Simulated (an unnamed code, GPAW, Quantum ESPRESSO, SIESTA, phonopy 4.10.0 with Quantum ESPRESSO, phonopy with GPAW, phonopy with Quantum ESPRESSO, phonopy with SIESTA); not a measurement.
**MgB2 (P6/mmm): frozen phonons in the unit cell**

Is this structure of MgB2 (P6/mmm) stable at the zone centre, and do the programs agree?

Calculated with Quantum ESPRESSO 7.5; DFT PBE, scalar-relativistic, plane waves, JTH PAW pseudopotentials (first level).

## (1) Set-up

Symmetry: P6/mmm, No. 191, hexagonal system. Conventional cell: a = 3.085 Å, b = 3.085 Å, c = 3.523 Å, α = 90.00°, β = 90.00°, γ = 120.00°. Mg has 12 B at 2.51 Å nearest. Nearest to B lie 3 B at 1.78 Å and 6 Mg at 2.51 Å. Farther neighbours are not listed.

As a file:

```cif
data_structure
_symmetry_space_group_name_H-M 'P6/mmm'
_symmetry_Int_Tables_number 191
_cell_length_a 3.0850
_cell_length_b 3.0850
_cell_length_c 3.5230
_cell_angle_alpha 90.000
_cell_angle_beta 90.000
_cell_angle_gamma 120.000
_cell_volume 29.04
loop_
_atom_site_label
_atom_site_type_symbol
_atom_site_symmetry_multiplicity
_atom_site_Wyckoff_symbol
_atom_site_fract_x
_atom_site_fract_y
_atom_site_fract_z
_atom_site_occupancy
Mg1 Mg 1 a 0.00000 0.00000 0.00000 1
B1 B 2 d 0.33333 0.66667 0.50000 1
```

## (2) A first look

A cheap run with smearing and empty bands tells whether the crystal has a gap, which sets the smearing width and the k meshes later on.

This step: DFT PBE, scalar-relativistic, plane waves, PAW; PAW set soft_1 (unnamed code).

The input, input.yaml:

```yaml
crystal:
  lattice:
    - [3.085, 0.0, 0.0]
    - [-1.5425, 2.67168837, 0.0]
    - [0.0, 0.0, 3.523]
  atoms:
    - { symbol: Mg, position: [0.0, 0.0, 0.0] }
    - { symbol: B, position: [0.33333333, 0.66666667, 0.5] }
    - { symbol: B, position: [0.66666667, 0.33333333, 0.5] }
kpoints:
  mp_grid: { grid: [6, 6, 6] }
hamiltonian:
  xc: pbe
  pseudopotentials: { kind: paw, paw: { folder: soft_1 } }
scf:
  occupations: { method: gaussian, width: 0.1 }
output:
  forces: true
  stress: true
  eigenvalues: true
```

Launch:

```
$ dft run input.yaml --threads 2 --pin off --max-ram 5120MiB --backend cpu --events-out ev --progress --plain --runs-dir out
```

Numbers of over 12 decimals in the logs are rounded to 6 here.

The program printed:

```text
Engine: dft, aarch64-unknown-linux-gnu
Pseudopotentials: kind: paw
Pseudopotential: Mg, paw, valence charge 10, recommended cutoff 420 eV (normal), soft_1/Mg.paw
Pseudopotential: B, paw, valence charge 3, recommended cutoff 420 eV (normal), soft_1/B.paw
Functional definition: PBE
  parameter kappa = 0.804
  parameter beta = 0.066725
  exchange = pbe_x(kappa = kappa, mu = beta*pi^2/3)
  correlation = pbe_c(beta = beta)
Crystal: 3 atoms, lattice volume = 29.037 Å³
Basis set: ecut = 420 eV, 563 PW (Γ), exchange–correlation on 48×48×48 points (8 copies of the dense FFT grid, shifted against one another)
Bands: 12, of which v1, the nominal top of the filled ones, is band 8 counted from 1 (7 counted from 0)
Symmetry: 24 space group operations
Space group: P6/mmm (ITA 191), of the structure as read, at distance tolerance 3.1e-5 Å
k-points: 28 of 216
Non-local potential: Mg, projectors of the file, l = 0: 3, l = 1: 2, l = 2: 1
[...]
E_ewald      = -1004.861038
  E_smearing   = -0.003275  (= −TS)
  E_closure    = -0.000000  (closes the sum)
  Σ components = -2236.031083   (vs F -2236.031083, Δ=0.00e0)
--- Forces (eV/Å), atoms counted from 1 ---
  atom   1  Mg    -0.00000000     0.00000000     0.00000000
  atom   2  B      0.00000000     0.00000000     0.00000000
  atom   3  B      0.00000000    -0.00000000     0.00000000
  max |Σ_I F_I| component: 1.85e-17 eV/Å
--- Stress (GPa, compression-positive) ---
       -0.649634       0.000000       0.000000
        0.000000      -0.649634       0.000000
        0.000000       0.000000      -1.543484
  P = ⅓ Tr σ = -0.9476 GPa (-9.476 kbar)
--- Band table (eV; the first three rows and the last of 28) ---
  k-point 0: bands = [... 4 lower, -3.2106, 6.2653, 9.5735, 9.5735, 10.8345, 15.5062, 15.5063, 17.2516]
  k-point 1: bands = [... 4 lower, -2.9732, 4.7606, 9.6616, 9.6616, 12.8982, 15.5843, 15.5843, 17.2194]
  k-point 2: bands = [... 4 lower, -2.3608, 2.7230, 9.8490, 9.8490, 15.7528, 15.7528, 16.5583, 17.1538]
  k-point 27: bands = [... 4 lower, 2.8422, 2.8422, 4.0519, 7.1831, 7.1831, 12.7367, 20.8409, 21.0832]
[key lines of the parts left out:]
SCF converged after 7 iterations
Free energy (F): -2236.031083 eV
Fermi energy:    9.272173 eV
```

Run time: 0.5 s. Hardware: 2 threads of Arm Neoverse V1, shared host; peak memory 0.25 GiB.

Numbers from this step:

| Quantity | Value |
| --- | --- |
| pressure | -0.9476 GPa |
| volume per atom | 9.679 Å³ |
| gap on the k-mesh | 0 eV |

No gap opens on this mesh, so smearing is kept; the start stands at -0.95 GPa.

## (3) The level's own cell, Quantum ESPRESSO PBE

A level has its own equilibrium cell, which is sought here; levels that aren't relaxed below take the first one's cell. Plane waves with JTH PAW potentials: the basis doesn't move with the atoms and converges with the cutoff.

This step: DFT PBE, scalar-relativistic, plane waves, JTH PAW pseudopotentials (Quantum ESPRESSO 7.5).

The input, relax.py:

```python
import os
import numpy as np
from ase.io import read, write
from ase.calculators.espresso import Espresso, EspressoProfile
from ase.constraints import FixSymmetry
from ase.optimize import BFGS
from ase.filters import FrechetCellFilter

def calculator(label):
    return Espresso(profile=EspressoProfile(command='mpirun -n 2 pw.x -nk 2', pseudo_dir=os.path.abspath('pseudo')), directory=label,
                    pseudopotentials={'Mg': 'Mg.upf', 'B': 'B.upf'}, kpts=(15, 15, 12),
                    input_data=dict(ecutwfc=68.0, ecutrho=340.0, occupations='smearing', smearing='fd', degauss=0.00735, conv_thr=1e-10,
                                    mixing_beta=0.7, electron_maxstep=200, tprnfor=True, tstress=True))

atoms = read('POSCAR')
atoms.set_constraint(FixSymmetry(atoms, symprec=1e-3))
atoms.calc = calculator('relax')
opt = BFGS(FrechetCellFilter(atoms), trajectory='relax.traj')
if not opt.run(fmax=0.002, steps=80):
    raise RuntimeError('relaxation not converged')
print('cell', atoms.cell.cellpar().round(4), 'volume per atom', round(atoms.get_volume() / len(atoms), 4))
```

The input, POSCAR:

```
Mg B 
 1.0000000000000000
     3.0850000000000000    0.0000000000000000    0.0000000000000000
    -1.5425000000000000    2.6716883700000000    0.0000000000000000
     0.0000000000000000    0.0000000000000000    3.5230000000000001
 Mg  B  
   1   2
Direct
  0.0000000000000000  0.0000000000000000  0.0000000000000000
  0.3333333300000000  0.6666666700000000  0.5000000000000000
  0.6666666700000000  0.3333333300000000  0.5000000000000000
```

Launch:

```
$ python relax.py
```

The program printed:

```text
[clock times left out]
Step          Energy          fmax
BFGS:    0    -2236.090969        0.062386
BFGS:    1    -2236.091086        0.059128
BFGS:    2    -2236.091720        0.024446
BFGS:    3    -2236.091735        0.021941
BFGS:    4    -2236.091790        0.000027
cell [  3.0777   3.0777   3.5394  90.      90.     120.    ] volume per atom 9.6782
```

The steps of the relaxation:

| step | energy less that of the first step (eV) | volume (Å³) |
| --- | --- | --- |
| 1 | 0.0000 | 29.04 |
| 2 | -0.0001 | 29.03 |
| 3 | -0.0008 | 28.97 |
| 4 | -0.0008 | 28.98 |
| 5 | -0.0008 | 29.03 |

| conventional cell, symmetrised | before | after | change |
| --- | --- | --- | --- |
| a (Å) | 3.085 | 3.078 | -0.2 % |
| b (Å) | 3.085 | 3.078 | -0.2 % |
| c (Å) | 3.523 | 3.539 | +0.5 % |
| volume (Å³/atom) | 9.68 | 9.68 | -0.0 % |

Final coordinates:

```cif
data_structure
_symmetry_space_group_name_H-M 'P 1'
_symmetry_Int_Tables_number 1
_cell_length_a 3.0777
_cell_length_b 3.0777
_cell_length_c 3.5394
_cell_angle_alpha 90.000
_cell_angle_beta 90.000
_cell_angle_gamma 120.000
_cell_volume 29.03
loop_
_atom_site_label
_atom_site_type_symbol
_atom_site_fract_x
_atom_site_fract_y
_atom_site_fract_z
_atom_site_occupancy
Mg1 Mg 0.00000 0.00000 0.00000 1
B2 B 0.33333 0.66667 0.50000 1
B3 B 0.66667 0.33333 0.50000 1
```

Numbers from this step:

- volume per atom: 9.678 Å³

The cutoff is raised for this step, since the stress converges more slowly than the forces and a low one would shrink the cell.

## (4) Displaced cells, Quantum ESPRESSO PBE (own cell)

At the zone centre all cells move alike, so single atoms of the unit cell are moved, by 0.02 Å along the few directions that symmetry leaves unlike.

The input, forces.py:

```python
import os
import numpy as np
from ase.io import read, write
from ase.calculators.espresso import Espresso, EspressoProfile
from glob import glob

def calculator(label):
    return Espresso(profile=EspressoProfile(command='mpirun -n 2 pw.x -nk 2', pseudo_dir=os.path.abspath('pseudo')), directory=label,
                    pseudopotentials={'Mg': 'Mg.upf', 'B': 'B.upf'}, kpts=(15, 15, 12),
                    input_data=dict(ecutwfc=50.0, ecutrho=250.0, occupations='smearing', smearing='fd', degauss=0.00735, conv_thr=1e-10,
                                    mixing_beta=0.7, electron_maxstep=200, tprnfor=True, tstress=False))

forces = []
for name in sorted(glob('POSCAR-*')):
    atoms = read(name, format='vasp')
    atoms.calc = calculator(name.replace('POSCAR', 'disp'))
    forces.append(atoms.get_forces())
    print(name, 'energy', round(atoms.get_potential_energy(), 6), 'eV  largest force', round(float(abs(forces[-1]).max()), 5), 'eV/A', flush=True)
np.save('forces.npy', np.array(forces))
```

The input, POSCAR:

```
Mg B 
 1.0000000000000000
     3.0777227323292875    0.0000000000000000    0.0000000000000000
    -1.5388613911646438    2.6653860575682602    0.0000000000000000
     0.0000000000000000    0.0000000000000000    3.5393887999999993
 Mg  B  
   1   2
Direct
  0.0000000000000000  0.0000000000000000  0.0000000000000000
  0.3333333333333333  0.6666666666666666  0.5000000000000000
  0.6666666666666666  0.3333333333333333  0.5000000000000000
```

The input, displace.py:

```python
import phonopy
from phonopy.interface.calculator import read_crystal_structure, write_supercells_with_displacements

cell, info = read_crystal_structure('POSCAR', interface_mode='vasp')
ph = phonopy.Phonopy(cell, supercell_matrix=[1, 1, 1], primitive_matrix='P')
ph.generate_displacements(distance=0.02)
write_supercells_with_displacements('vasp', ph.supercell, ph.supercells_with_displacements)
ph.save('phonopy_disp.yaml')
print(len(ph.supercells_with_displacements), 'displaced supercells of', len(ph.supercell), 'atoms')
```

Launch:

```
$ python displace.py
$ python forces.py
```

The program printed:

```text
POSCAR-001 energy -2236.087812 eV  largest force 0.11304 eV/A
POSCAR-002 energy -2236.087194 eV  largest force 0.16766 eV/A
```

The largest force components lie between 0.11 and 0.17 eV/Å. The forces are taken at 50 Ry, well under the cutoff of the relaxation, so they carry a larger basis error.

## (5) From forces to phonons, Quantum ESPRESSO PBE (own cell)

Forces over shifts give the constants, symmetry fills in the rest, and the drift of the forces is removed so that the acoustic modes vanish at Γ.

The input, phonons.py:

```python
import numpy as np
import phonopy

ph = phonopy.load('phonopy_disp.yaml', produce_fc=False, is_nac=False)
f = np.load('forces.npy')
ph.forces = f - f.mean(axis=1, keepdims=True)
ph.produce_force_constants()
ph.symmetrize_force_constants()
ph.run_qpoints([[0, 0, 0]])
print('THz', np.round(ph.qpoints.frequencies[0], 3))
ph.set_irreps([0, 0, 0], degeneracy_tolerance=0.05)
ph.show_irreps()
```

Launch:

```
$ python phonons.py
```

The program printed:

```text
THz [ 0.     0.     0.    10.025 10.025 12.521 17.226 17.226 20.56 ]

-------------------------------
  Irreducible representations
-------------------------------
q-point: [0. 0. 0.]
Point group: 6/mmm
Point group at q-point: 6/mmm

Original rotation matrices:

     1         2         3         4         5         6
 --------  --------  --------  --------  --------  --------
  1  0  0  -1  0  0   1 -1  0  -1  1  0   0 -1  0   0  1  0
  0  1  0   0 -1  0   1  0  0  -1  0  0   1 -1  0  -1  1  0
  0  0  1   0  0 -1   0  0  1   0  0 -1   0  0  1   0  0 -1

     7         8         9        10        11        12
 --------  --------  --------  --------  --------  --------
 -1  0  0   1  0  0  -1  1  0   1 -1  0   0  1  0   0 -1  0
  0 -1  0   0  1  0  -1  0  0   1  0  0  -1  1  0   1 -1  0
  0  0  1   0  0 -1   0  0  1   0  0 -1   0  0  1   0  0 -1

    13        14        15        16        17        18
 --------  --------  --------  --------  --------  --------
  0 -1  0   0  1  0  -1  0  0   1  0  0  -1  1  0   1 -1  0
 -1  0  0   1  0  0  -1  1  0   1 -1  0   0  1  0   0 -1  0
  0  0 -1   0  0  1   0  0 -1   0  0  1   0  0 -1   0  0  1

    19        20        21        22        23        24
 --------  --------  --------  --------  --------  --------
  0  1  0   0 -1  0   1  0  0  -1  0  0   1 -1  0  -1  1  0
  1  0  0  -1  0  0   1 -1  0  -1  1  0   0 -1  0   0  1  0
  0  0 -1   0  0  1   0  0 -1   0  0  1   0  0 -1   0  0  1

Transformation matrix:

 1.000 -0.000  0.000
 0.000  1.000  0.000
 0.000  0.000  1.000

Rotation matrices after transformation matrix:

     E         i        C6        S3        C3        S6
 --------  --------  --------  --------  --------  --------
  1  0  0  -1  0  0   1 -1  0  -1  1  0   0 -1  0   0  1  0
  0  1  0   0 -1  0   1  0  0  -1  0  0   1 -1  0  -1  1  0
  0  0  1   0  0 -1   0  0  1   0  0 -1   0  0  1   0  0 -1

    C2        sgh       C3        S6        C6        S3
 --------  --------  --------  --------  --------  --------
 -1  0  0   1  0  0  -1  1  0   1 -1  0   0  1  0   0 -1  0
  0 -1  0   0  1  0  -1  0  0   1  0  0  -1  1  0   1 -1  0
  0  0  1   0  0 -1   0  0  1   0  0 -1   0  0  1   0  0 -1

   C2''       sgv       C2'       sgd      C2''       sgv
 --------  --------  --------  --------  --------  --------
  0 -1  0   0  1  0  -1  0  0   1  0  0  -1  1  0   1 -1  0
 -1  0  0   1  0  0  -1  1  0   1 -1  0   0  1  0   0 -1  0
  0  0 -1   0  0  1   0  0 -1   0  0  1   0  0 -1   0  0  1

    C2'       sgd      C2''       sgv       C2'       sgd
 --------  --------  --------  --------  --------  --------
  0  1  0   0 -1  0   1  0  0  -1  0  0   1 -1  0  -1  1  0
  1  0  0  -1  0  0   1 -1  0  -1  1  0   0 -1  0   0  1  0
  0  0 -1   0  0  1   0  0 -1   0  0  1   0  0 -1   0  0  1

Character table:

  1 (  -0.000): Not found. Try adjusting tolerance value in IRREPS.
    ( 3,   0.0) ( 3, 180.0) ( 2,   0.0) ( 2, 180.0) ( 0,   0.0) ( 0,   0.0)
    ( 1, 180.0) ( 1,   0.0) ( 0,   0.0) ( 0,   0.0) ( 2,   0.0) ( 2, 180.0)
    ( 1, 180.0) ( 1,   0.0) ( 1, 180.0) ( 1,   0.0) ( 1, 180.0) ( 1,   0.0)
    ( 1, 180.0) ( 1,   0.0) ( 1, 180.0) ( 1,   0.0) ( 1, 180.0) ( 1,   0.0)

  4 (  10.025): E1u
    ( 2,   0.0) ( 2, 180.0) ( 1,   0.0) ( 1, 180.0) ( 1, 180.0) ( 1,   0.0)
    ( 2, 180.0) ( 2,   0.0) ( 1, 180.0) ( 1,   0.0) ( 1,   0.0) ( 1, 180.0)
    ( 0,   0.0) ( 0,   0.0) ( 0,   0.0) ( 0,   0.0) ( 0,   0.0) ( 0,   0.0)
    ( 0,   0.0) ( 0,   0.0) ( 0,   0.0) ( 0,   0.0) ( 0,   0.0) ( 0,   0.0)

  6 (  12.521): A2u
    ( 1,   0.0) ( 1, 180.0) ( 1,   0.0) ( 1, 180.0) ( 1,   0.0) ( 1, 180.0)
    ( 1,   0.0) ( 1, 180.0) ( 1,   0.0) ( 1, 180.0) ( 1,   0.0) ( 1, 180.0)
    ( 1, 180.0) ( 1,   0.0) ( 1, 180.0) ( 1,   0.0) ( 1, 180.0) ( 1,   0.0)
    ( 1, 180.0) ( 1,   0.0) ( 1, 180.0) ( 1,   0.0) ( 1, 180.0) ( 1,   0.0)

  7 (  17.226): E2g
    ( 2,   0.0) ( 2,   0.0) ( 1, 180.0) ( 1, 180.0) ( 1, 180.0) ( 1, 180.0)
    ( 2,   0.0) ( 2,   0.0) ( 1, 180.0) ( 1, 180.0) ( 1, 180.0) ( 1, 180.0)
    ( 0,   0.0) ( 0,   0.0) ( 0,   0.0) ( 0,   0.0) ( 0,   0.0) ( 0,   0.0)
    ( 0,   0.0) ( 0,   0.0) ( 0,   0.0) ( 0,   0.0) ( 0,   0.0) ( 0,   0.0)

  9 (  20.560): B1g
    ( 1,   0.0) ( 1,   0.0) ( 1, 180.0) ( 1, 180.0) ( 1,   0.0) ( 1,   0.0)
    ( 1, 180.0) ( 1, 180.0) ( 1,   0.0) ( 1,   0.0) ( 1, 180.0) ( 1, 180.0)
    ( 1, 180.0) ( 1, 180.0) ( 1,   0.0) ( 1,   0.0) ( 1, 180.0) ( 1, 180.0)
    ( 1,   0.0) ( 1,   0.0) ( 1, 180.0) ( 1, 180.0) ( 1,   0.0) ( 1,   0.0)
```

Numbers from this step:

- highest optical zone-centre mode (no LO-TO term): 685.8 cm⁻¹
- lowest optical zone-centre mode: 334.4 cm⁻¹

No LO-TO term; unit eigenvectors of the mass-weighted matrix. Modes at Γ, with each element's share of the kinetic energy:

| mode | frequency (cm⁻¹) | Mg % | B % |
| --- | --- | --- | --- |
| 1 | 0.0 | 53 | 47 |
| 2 | 0.0 | 53 | 47 |
| 3 | 0.0 | 53 | 47 |
| 4 | 334.4 | 47 | 53 |
| 5 | 334.4 | 47 | 53 |
| 6 | 417.7 | 47 | 53 |
| 7 | 574.6 | 0 | 100 |
| 8 | 574.6 | 0 | 100 |
| 9 | 685.8 | 0 | 100 |

Displacements in mode 4 (334.4 cm⁻¹), the largest set to 1:
```
Mg1  0.89  0.00  0.00
B2  -1.00  0.00  0.00
B3  -1.00  0.00  0.00
```

Displacements in mode 9 (685.8 cm⁻¹), the largest set to 1:
```
Mg1  0.00  0.00  0.00
B2   0.00  0.00  1.00
B3   0.00  0.00 -1.00
```

The lowest optical mode at Γ lies at 334 cm⁻¹.

## (6) The level's own cell, GPAW PBE

A level has its own equilibrium cell, which is sought here; levels that aren't relaxed below take the first one's cell. Plane waves don't move with the atoms and converge with the cutoff; the PAW setups add fixed atomic parts.

This step: DFT PBE, scalar-relativistic, plane waves, GPAW PAW setups (GPAW 26.7.0).

The input, relax.py:

```python
import os
import numpy as np
from ase.io import read, write
from gpaw import GPAW, PW, FermiDirac
from ase.constraints import FixSymmetry
from ase.optimize import BFGS
from ase.filters import FrechetCellFilter

def calculator(label):
    return GPAW(mode=PW(850), xc='PBE', kpts={'size': (15, 15, 12), 'gamma': True}, occupations=FermiDirac(0.1),
                convergence={'forces': 1e-4, 'density': 1e-7}, maxiter=200, txt=label + '.txt')

atoms = read('POSCAR')
atoms.set_constraint(FixSymmetry(atoms, symprec=1e-3))
atoms.calc = calculator('relax')
opt = BFGS(FrechetCellFilter(atoms), trajectory='relax.traj')
if not opt.run(fmax=0.002, steps=80):
    raise RuntimeError('relaxation not converged')
print('cell', atoms.cell.cellpar().round(4), 'volume per atom', round(atoms.get_volume() / len(atoms), 4))
```

POSCAR is that of step 4.

Launch:

```
$ mpirun -n 2 gpaw python relax.py
```

The program printed:

```text
[clock times left out]
Step          Energy          fmax
BFGS:    0      -15.442234        0.075510
BFGS:    1      -15.442346        0.068887
BFGS:    2      -15.442644        0.017103
BFGS:    3      -15.442654        0.015374
BFGS:    4      -15.442698        0.000128
cell [  3.0735   3.0735   3.5238  90.      90.     120.    ] volume per atom 9.6094
cell [  3.0735   3.0735   3.5238  90.      90.     120.    ] volume per atom 9.6094
```

Step by step:

| step | energy less that of the first step (eV) | volume (Å³) |
| --- | --- | --- |
| 1 | 0.0000 | 29.03 |
| 2 | -0.0001 | 29.01 |
| 3 | -0.0004 | 28.83 |
| 4 | -0.0004 | 28.83 |
| 5 | -0.0005 | 28.83 |

| conventional cell, symmetrised | before | after | change |
| --- | --- | --- | --- |
| a (Å) | 3.078 | 3.074 | -0.1 % |
| b (Å) | 3.078 | 3.074 | -0.1 % |
| c (Å) | 3.539 | 3.524 | -0.4 % |
| volume (Å³/atom) | 9.68 | 9.61 | -0.7 % |

Final coordinates:

```
Mg B
1.0
     3.07353    0.00000    0.00000
    -1.53676    2.66175    0.00000
     0.00000    0.00000    3.52380
Mg B
1 2
Direct
  0.00000 0.00000 0.00000
  0.33333 0.66667 0.50000
  0.66667 0.33333 0.50000
```

Numbers from this step:

```
volume per atom : 9.609 Å³
```

Its volume is 0.7 % below that of the first level. The cutoff is raised for this step, since the stress converges more slowly than the forces and a low one would shrink the cell.

## (7) Forces on displaced atoms, GPAW PBE (own cell)

The input, forces.py:

```python
import os
import numpy as np
from ase.io import read, write
from gpaw import GPAW, PW, FermiDirac
from glob import glob
from ase.parallel import parprint, world

def calculator(label):
    return GPAW(mode=PW(650), xc='PBE', kpts={'size': (15, 15, 12), 'gamma': True}, occupations=FermiDirac(0.1),
                convergence={'forces': 1e-4, 'density': 1e-7}, maxiter=200, txt=label + '.txt')

forces = []
for name in sorted(glob('POSCAR-*')):
    atoms = read(name, format='vasp')
    atoms.calc = calculator(name.replace('POSCAR', 'disp'))
    forces.append(atoms.get_forces())
    parprint(name, 'energy', round(atoms.get_potential_energy(), 6), 'eV  largest force', round(float(abs(forces[-1]).max()), 5), 'eV/A', flush=True)
if world.rank == 0:
    np.save('forces.npy', np.array(forces))
```

The input, POSCAR:

```
Mg B 
 1.0000000000000000
     3.0735276110662935    0.0000000000000000    0.0000000000000000
    -1.5367638055331467    2.6617529904163080    0.0000000000000000
     0.0000000000000000    0.0000000000000000    3.5237961999999996
 Mg  B  
   1   2
Direct
  0.0000000000000000  0.0000000000000000  0.0000000000000000
  0.3333333333333333  0.6666666666666666  0.5000000000000000
  0.6666666666666666  0.3333333333333333  0.5000000000000000
```

displace.py is that of step 4.

Launch:

```
$ python displace.py
$ mpirun -n 2 gpaw python forces.py
```

The program printed:

```text
POSCAR-001 energy -15.414108 eV  largest force 0.10143 eV/A
POSCAR-002 energy -15.413359 eV  largest force 0.16668 eV/A
```

Numbers from this step:

* net force left over, by displaced cell: 1.00e-5, 1.00e-5 eV/Å

The largest force components lie between 0.10 and 0.17 eV/Å. The forces are taken at 650 eV, well under the cutoff of the relaxation, so they carry a larger basis error.

[end of part 1 of 2]

[Host names and launcher messages were left out of these logs when they were recorded.]

[Logs are printed without paths, hosts, clocks, repeated set-up lines and the standing remarks that a program may print on its own settings, such as how far it seeks lower states.]

[Hosts, paths, dates, database ids (printed as entryN), source tags and the programs' standing remarks are cut or masked in the printed files.]
